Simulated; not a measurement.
## NaScSe2: optical spectrum from first principles

What colour and refractive index does NaScSe2 have at this level of theory?

Method: DFT, PBE, plane-wave PAW, default files, scalar-relativistic, independent-particle optical response without local fields.

### Step 1. Set-up

Symmetry: R-3m, No. 166, trigonal system. Conventional cell: a = 3.919 Å, b = 3.919 Å, c = 20.708 Å, α = 90.00°, β = 90.00°, γ = 120.00°. Se has 3 Sc at 2.72 Å and 3 Na at 2.98 Å nearest. Sc has 6 Se at 2.72 Å nearest. Na has 6 Se at 2.98 Å nearest. Farther neighbours and most contacts between anions are not listed.

### Step 2. Ground state and bands

The self-consistent density comes first; it also tells whether there is a gap, which decides the occupations and the need for a Drude term.

This step: DFT, PBE, plane-wave PAW, default files, scalar-relativistic, ground state.

Input file input.yaml:

```yaml
crystal:
  lattice:
    - [1.9595499654, 1.1313467, 6.90267]
    - [-1.9595499654, 1.1313467, 6.90267]
    - [0.0, -2.2626934, 6.90267]
  atoms:
    - { symbol: Se, position: [0.76042, 0.76042, 0.76042] }
    - { symbol: Se, position: [0.23958, 0.23958, 0.23958] }
    - { symbol: Sc, position: [0.5, 0.5, 0.5] }
    - { symbol: Na, position: [0.0, 0.0, 0.0] }
kpoints:
  mp_grid: { grid: [7, 7, 7] }
  band_path:
    path:
      - [[0.0, 0.0, 0.0], [0.5, 0.0, 0.0], [0.5, 0.18457544, -0.18457544]]
      - [[0.81542456, 0.5, 0.18457544], [0.5, 0.5, 0.5], [0.0, 0.0, 0.0], [0.34228772, 0.0, -0.34228772]]
      - [[0.65771228, 0.34228772, 0.0], [0.5, 0.5, 0.0], [0.65771228, 0.65771228, 0.18457544], [0.5, 0.5, 0.5]]
      - [[0.5, 0.0, 0.0], [0.81542456, 0.34228772, 0.34228772]]
    npoints: 6
scf:
  occupations: { method: fermi_dirac, width: 0.05 }
  n_extra_bands: 8
hamiltonian:
  xc: pbe
  pseudopotentials: { kind: paw }
output:
  forces: true
  stress: true
  populations: true
  write_bands: true
  write_density: true
  write_potential: true
  elf: true
  volumetric_format: npy
```

On the command line:

```bash
$ dft run input.yaml --threads 4 --pin off --max-ram 8192MiB --backend cpu --events-out ev --progress --plain --runs-dir out
```

Numbers of over 12 decimals in the logs are rounded to 6 here.

The program printed:

```text
basis.fft_grid_basis auto: the FFT boxes are laid along the combinations [[1, -1, 0], [0, 1, 0], [0, -1, 1]] of the cell's own vectors, 3.919, 7.264 and 3.919 Å long. The dense box has 27×50×27 points. Along the cell's own vectors, as sized, it would have 50×50×50, 3.43 times as many. Of the 12 symmetry operations that the crystal satisfies within crystal.symmetry.tolerance (time reversal apart; of a slab, those that [...]
scf.n_extra_bands = 8 over 26 filled bands (N_el = 52.0): the run solves 34 bands
Engine: dft, x86_64-unknown-linux-gnu
Pseudopotentials: kind: paw
Pseudopotential: Se, paw, valence charge 16, recommended cutoff 420 eV (normal), Se.paw
Pseudopotential: Sc, paw, valence charge 11, recommended cutoff 420 eV (normal), Sc.paw
Pseudopotential: Na, paw, valence charge 9, recommended cutoff 420 eV (normal), Na.paw
Functional definition: PBE
  parameter kappa = 0.804
  parameter beta = 0.066725
  exchange = pbe_x(kappa = kappa, mu = beta*pi^2/3)
  correlation = pbe_c(beta = beta)
Crystal: 4 atoms, lattice volume = 91.816 Å³
Basis set: ecut = 420 eV, 1799 PW (Γ), FFT grids on a1−a2, a2, −a2+a3, exchange–correlation on 54×100×54 points (8 copies of the dense FFT grid, shifted against one another)
Bands: 34, of which v1, the nominal top of the filled ones, is band 26 counted from 1 (25 counted from 0)
Symmetry: 12 space group operations
Space group: R-3m (ITA 166), of the structure as read, at distance tolerance 4.5e-5 Å
k-points: 44 of 343
Non-local potential: Se, projectors of the file, l = 0: 2, l = 1: 2, l = 2: 3, l = 3: 1
Non-local potential: Sc, projectors of the file, l = 0: 3, l = 1: 2, l = 2: 3, l = 3: 1
Non-local potential: Na, projectors of the file, l = 0: 3, l = 1: 2, l = 2: 1
PAW form: soft (Blöchl's): semilocal exchange-correlation on the pseudo side does not see the compensation charge
PAW one-centre angular grid: Se, 590 points (default); XC on 64 Gauss nodes
PAW one-centre angular grid: Sc, 590 points (default); XC on 64 Gauss nodes
PAW one-centre angular grid: Na, 110 points (default); XC on 64 Gauss nodes
Initial density: superposition of atomic densities (neutral atoms: chi_scale 0, normalization atom), corrected by the library's trained network
Initial wavefunctions: pseudopotential atomic-orbital guess
Functional: x = pbe(κ = 0.804, μ = 0.219515), c = pbe(β = 0.066725)
SCF iter   1: F=—  HF=-14566.740061 eV  |F-HF|=—  |Δ(HF+E_count)|=         —  Δρ=6.41e-4  dr2=3.02e-4  ethr=1.77e-3  ⟨swp⟩=5.9  Hψ=5938  notcnv=0  defer=16
preconditioner: auto → Resta (q_TF=auto, 2.482 Å⁻¹)  ε∞=4.2  [insulator: Δε(μ)=1.292 eV  Ē_g=8.706 eV  σ=0.050 eV  W_gap=1.00  n_scr=28 (ndim 8)  ℏωp=15.5 eV  f_vac=0.050  D(μ)=0.00/eV (n_scr^D=0)  ε∞_Penn≈4.2]
SCF iter   2: F=—  HF=-14566.739944 eV  |F-HF|=—  |Δ(HF+E_count)|=   1.17e-4  Δρ=3.39e-4  dr2=8.22e-5  ethr=5.81e-7  ⟨swp⟩=2.0  Hψ=2989  notcnv=0  defer=18
SCF iter   3: F=—  HF=-14566.740025 eV  |F-HF|=—  |Δ(HF+E_count)|=   8.10e-5  Δρ=1.28e-4  dr2=1.04e-5  ethr=1.58e-7  ⟨swp⟩=2.0  Hψ=2449  notcnv=0  defer=18
SCF iter   4: F=—  HF=-14566.740028 eV  |F-HF|=—  |Δ(HF+E_count)|=   3.22e-6  Δρ=5.79e-5  dr2=2.64e-6  ethr=1.99e-8  ⟨swp⟩=2.0  Hψ=2449  notcnv=0  defer=18
SCF iter   5: F=—  HF=-14566.740031 eV  |F-HF|=—  |Δ(HF+E_count)|=   2.39e-6  Δρ=1.97e-5  dr2=4.63e-7  ethr=5.08e-9  ⟨swp⟩=2.0  Hψ=2449  notcnv=0  defer=18
SCF iter   6: F=-14566.740031 eV  HF=-14566.740031 eV  |F-HF|=7.20e-9  |Δ(HF+E_count)|=   1.41e-7  Δρ=6.37e-6  dr2=4.92e-8  ethr=1.92e-10  ⟨swp⟩=11.3  Hψ=10715  notcnv=0
SCF 1 converged in 6 iterations: F = -14566.740031 eV  dr2 = 4.92e-8
  Residual-converged pass: ⟨swp⟩=1.0  Hψ=1672  notcnv=0  max |occ|·‖R‖ = 7.0e-9 eV (tolerance 1.0e-8 eV)  dr2=4.92e-8  dr2_onsite=2.57e-8  max |Δocc| = 4.4e-16
  greatest PAW one-centre occupation: 1.000 electrons in one spin orbital (limit 2), on the Se atom at site 1 (counted from 0), in its partial waves of l = 2
NSCF: frozen V_eff on 58 k-points
SCF converged after 6 iterations
Free energy (F): -14566.740031 eV
Harris-Foulkes:  -14566.740031 eV  (|F-HF|=7.20e-9)
Internal energy: -14566.740030 eV  (E = F + TS)
E sigma→0 (E₀):  -14566.740031 eV
Entropy (-TS):   -0.000000 eV (-0.000 meV/atom)
Fermi energy:    7.878829 eV
--- Per-component energies (eV) ---
  E_band       = -1133.810436
  E_kinetic    = 622.372716
  E_local      = -7067.369315  (includes V_loc(G=0)·N_el)
  E_nonlocal   = -997.741479
  E_hartree    = 3201.579381
  E_xc         = -355.079219
  E_vxc        = -380.036651  (∫ρ·V_xc dr)
  E_paw        = -5039.108133  (= ΣΔE_a)
  E_vpaw       = 285.805878  (= ΣTr[D̂ρ^β])
  E_aug_tail   = -0.001223  (compensation charges beyond the density's cutoff)
  E_ewald      = -4931.392759
  E_smearing   = -0.000000  (= −TS)
  E_closure    = -0.000000  (closes the sum)
  Σ components = -14566.740031   (vs F -14566.740031, Δ=0.00e0)
--- Forces (eV/Å), atoms counted from 1 ---
  atom   1  Se    -0.00000000     0.00000000    -0.06147430
  atom   2  Se     0.00000000    -0.00000000     0.06147430
  atom   3  Sc     0.00000000    -0.00000000     0.00000000
  atom   4  Na    -0.00000000     0.00000000    -0.00000000
  max |Σ_I F_I| component: 5.78e-19 eV/Å
--- Stress (GPa, compression-positive) ---
        1.000190       0.000000      -0.000000
        0.000000       1.000190       0.000000
       -0.000000       0.000000       1.028990
  P = ⅓ Tr σ = 1.0098 GPa (10.098 kbar)
--- Band table (eV; the first three rows and the last of 44) ---
  k-point 0: bands = [... 22 lower, 5.5024, 6.8020, 7.2419, 7.2419, 9.1745, 9.1745, 9.3947, 10.6909, ... 4 higher]
  k-point 1: bands = [... 22 lower, 5.5262, 6.1463, 6.8756, 6.8826, 9.1566, 9.5154, 9.5687, 10.6047, ... 4 higher]
  k-point 2: bands = [... 22 lower, 4.6906, 5.5539, 6.3616, 6.3879, 8.9453, 9.8907, 9.9794, 10.6129, ... 4 higher]
  k-point 43: bands = [... 22 lower, 5.5692, 6.0421, 6.1936, 6.7990, 9.1112, 9.5039, 9.8953, 10.4825, ... 4 higher]
--- Löwdin populations: 4 sites ---
  site symbol       q [e]
     0     Se     16.6994
     1     Se     16.6994
     2     Sc     10.1490
     3     Na      8.3371
  spilling = 0.002213 (of n_electrons = 52.000000)
```

It took 1.7 s on 4 threads of AMD EPYC 9R45, shared host; peak memory 0.55 GiB.

Numbers from this step:

```
free energy                  : -14566.7400 eV
Fermi energy                 : 7.879 eV
gap by band count            : 1.297 eV
electrons                    : 52
symmetry operations          : 12
pressure                     : 1.010 GPa
volume                       : 91.82 Å³
gap on the path              : 1.268 eV
least direct gap on the path : 1.933 eV
```

There is a gap, 1.27 eV on the path, so no carriers' term is needed. The cell is left with a pressure of 1.0 GPa and forces up to 0.06 eV/Å, as it stands unrelaxed at this level.

The electronic bands at the labelled points (eV, zero at the Fermi level; v1 is the highest filled band, c1 the lowest empty one):

```csv
point,v4,v3,v2,v1,c1,c2,c3,c4
Γ,-2.38,-1.08,-0.64,-0.64,1.30,1.30,1.52,2.81
halfway,-2.89,-2.33,-1.40,-1.31,1.12,1.95,1.99,2.68
L,-2.86,-2.42,-2.36,-1.81,0.91,2.13,2.26,3.31
halfway,-3.07,-2.59,-2.43,-2.37,1.44,2.12,2.14,2.76
B1,-3.51,-2.82,-2.34,-2.21,1.59,1.96,2.12,2.96
jump to B,-3.51,-2.82,-2.34,-2.21,1.59,1.96,2.12,2.96
halfway,-2.61,-2.38,-1.93,-1.51,1.43,1.46,2.29,2.65
Z,-2.34,-2.34,-0.73,-0.73,1.30,1.30,1.68,3.42
halfway,-2.36,-1.83,-0.69,-0.69,1.30,1.30,1.65,3.37
Γ,-2.38,-1.08,-0.64,-0.64,1.30,1.30,1.52,2.81
halfway,-3.21,-2.47,-1.86,-1.46,1.47,1.79,2.16,2.52
X,-3.68,-2.81,-2.36,-2.24,1.61,2.02,2.09,2.91
jump to Q,-3.68,-2.81,-2.36,-2.24,1.61,2.02,2.09,2.91
halfway,-2.72,-2.59,-2.23,-2.08,1.09,2.07,2.16,3.08
F,-2.31,-2.29,-2.12,-1.90,0.63,2.13,2.27,3.50
halfway,-2.34,-2.29,-2.13,-1.90,0.65,2.13,2.26,3.49
P1,-2.43,-2.30,-2.16,-1.88,0.69,2.13,2.25,3.42
halfway,-2.52,-2.28,-1.65,-1.44,1.01,1.90,2.10,2.50
Z,-2.34,-2.34,-0.73,-0.73,1.30,1.30,1.68,3.42
jump to L,-2.86,-2.42,-2.36,-1.81,0.91,2.13,2.26,3.31
halfway,-2.70,-2.34,-2.33,-1.83,0.84,2.13,2.26,3.33
P,-2.43,-2.30,-2.16,-1.88,0.69,2.13,2.25,3.42
```

ELF in the ac plane of the conventional cell at fractional y = 0.000, with atoms of Se and Sc and Na within 0.2 Å of it. It is the smooth field of the valence electrons, not physical close to the nuclei.

Ten even steps from '0' (0.02) to '9' (0.79), each cell a mean:
```
55310233310145
00136899875200
00247899986310
22211222221122
88874100125788
36999621379984
89997410258999
66531000002456
00001111111000
00246888875310
11147899885311
57731344321576
66522455531366
01247899986310
00135777765210
00000000000000
88752000013578
78998511369998
46998521379985
87753100014678
11112333332111
00147999986310
00025788864100
56410122100355
```

Valence density in the ac plane of the conventional cell at fractional y = 0.000, with atoms of Se and Sc and Na within 0.2 Å of it. It is the smooth field of the valence electrons, not physical close to the nuclei.

Ten steps, logarithmic in the rise over the least value, from '_' (0 e/Å³) to '@' (25 e/Å³), each cell a mean:
```
##++::________________..==**
__________..........________
________............________
____________......__________
--::::....__________....::--
@@%%++::..________..::--**@@
**==--....__________..::--++
____________________________
____________________________
__________........__________
....____..............____..
****==::____________..--++**
**++==....____..____..::==++
________..............______
____________......__________
____________________________
....______________________..
##**--::..__________..::==##
@@##==::..________..::--**%%
::......____________......::
__________........__________
________............________
____________......__________
%%**--________________..++##
```

(Part 1 of 2 ends here.)

[Logs are printed without paths, hosts, clocks, repeated set-up lines and the standing remarks that a program may print on its own settings, such as how far it seeks lower states.]

[Hosts, paths, dates, database ids (printed as entryN), source tags and the programs' standing remarks are cut or masked in the printed files.]
